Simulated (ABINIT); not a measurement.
Two runs on BP (F-43m).

Symmetry: F-43m, No. 216, cubic system. Conventional cell: a = 4.538 Å, b = 4.538 Å, c = 4.538 Å, α = 90.00°, β = 90.00°, γ = 90.00°. Nearest to B lie 4 P at 1.97 Å. P has 4 B at 1.97 Å nearest. Farther neighbours are not listed.

```
B P
1.0
     0.00000    2.26900    2.26900
     2.26900    0.00000    2.26900
     2.26900    2.26900    0.00000
B P
1 1
Direct
  0.00000 0.00000 0.00000
  0.25000 0.25000 0.25000
```

The cell and positions come from the Crystallography Open Database and are kept as given unless a step says otherwise.

The first (ABINIT, G0W0 on LDA, norm-conserving files, 4×4×4 mesh, 91 bands, screening to 264 eV, Godby-Needs plasmon pole) moved the gap on the mesh from 1.32 eV to 2.15 eV.

**Question.** What gap does the second give (ABINIT, QSGW on LDA, norm-conserving files, 4×4×4 mesh, 91 bands, screening to 264 eV, Godby-Needs plasmon pole, carried to self-consistency)?

2.51 eV, that is +0.35 eV from the first. Updating levels and orbitals weakens the screening, and without vertex terms the gap overshoots.

A denser mesh or path gives a starting gap of 1.21 eV: the GW mesh misses a band edge, so its gaps are not the fundamental one.

The 4×4×4 mesh is coarse for this cell, which bears on the long-range parts of exchange and screening.

Wall times in the study that this comes from, which may hold more runs than are used here (ABINIT, LDA, BP, 2 atoms, cutoff 34 Ha), all on 4 MPI ranks of Arm Neoverse V2, shared host:

| run | k-mesh | bands | screening cutoff | frequencies | runs | wall time |
| --- | --- | --- | --- | --- | --- | --- |
| SCF | 8×8×8 | – | – | – | 1 | 3.3 s |
| states at fixed density | 4×4×4 | 99 | – | – | 1 | 6.5 s |
| screening | 4×4×4 | 91 | 9.7 Ha | plasmon pole | 1 | 6.5 s |
| G0W0 self-energy | 4×4×4 | 91 | 9.7 Ha | plasmon pole | 1 | 12 s |
| QSGW self-energy, one cycle | 4×4×4 | 91 | 9.7 Ha | plasmon pole | 5 | 2.4 to 2.5 min each |
| screening, one cycle | 4×4×4 | 91 | 9.7 Ha | plasmon pole | 8 | 2.4 to 6.6 s each |

Each time is that of one step. Some steps read the files of earlier runs, which need not all be listed here.

[Paths, hosts, dates, memory and timing lines, banners, echoed tables and standing remarks are left out of the program output.]

[Logs are printed without paths, hosts, clocks, repeated set-up lines and the standing remarks that a program may print on its own settings, such as how far it seeks lower states.]

[Runs of the session that timed out or met a known fault of the program may be left out.]

[Hosts, paths, dates, database ids (printed as entryN), source tags and the programs' standing remarks are cut or masked in the printed files.]

[G0W0 gaps are taken among the corrected bands and points alone; a level outside them can change the order at an edge.]

[Where the unnamed code stands beside ABINIT at settings called matched, ABINIT's density can come from a denser mesh and the files from another edition; pairs whose starting gaps differed by over 0.03 eV were left out, so agreement reads better than it is.]
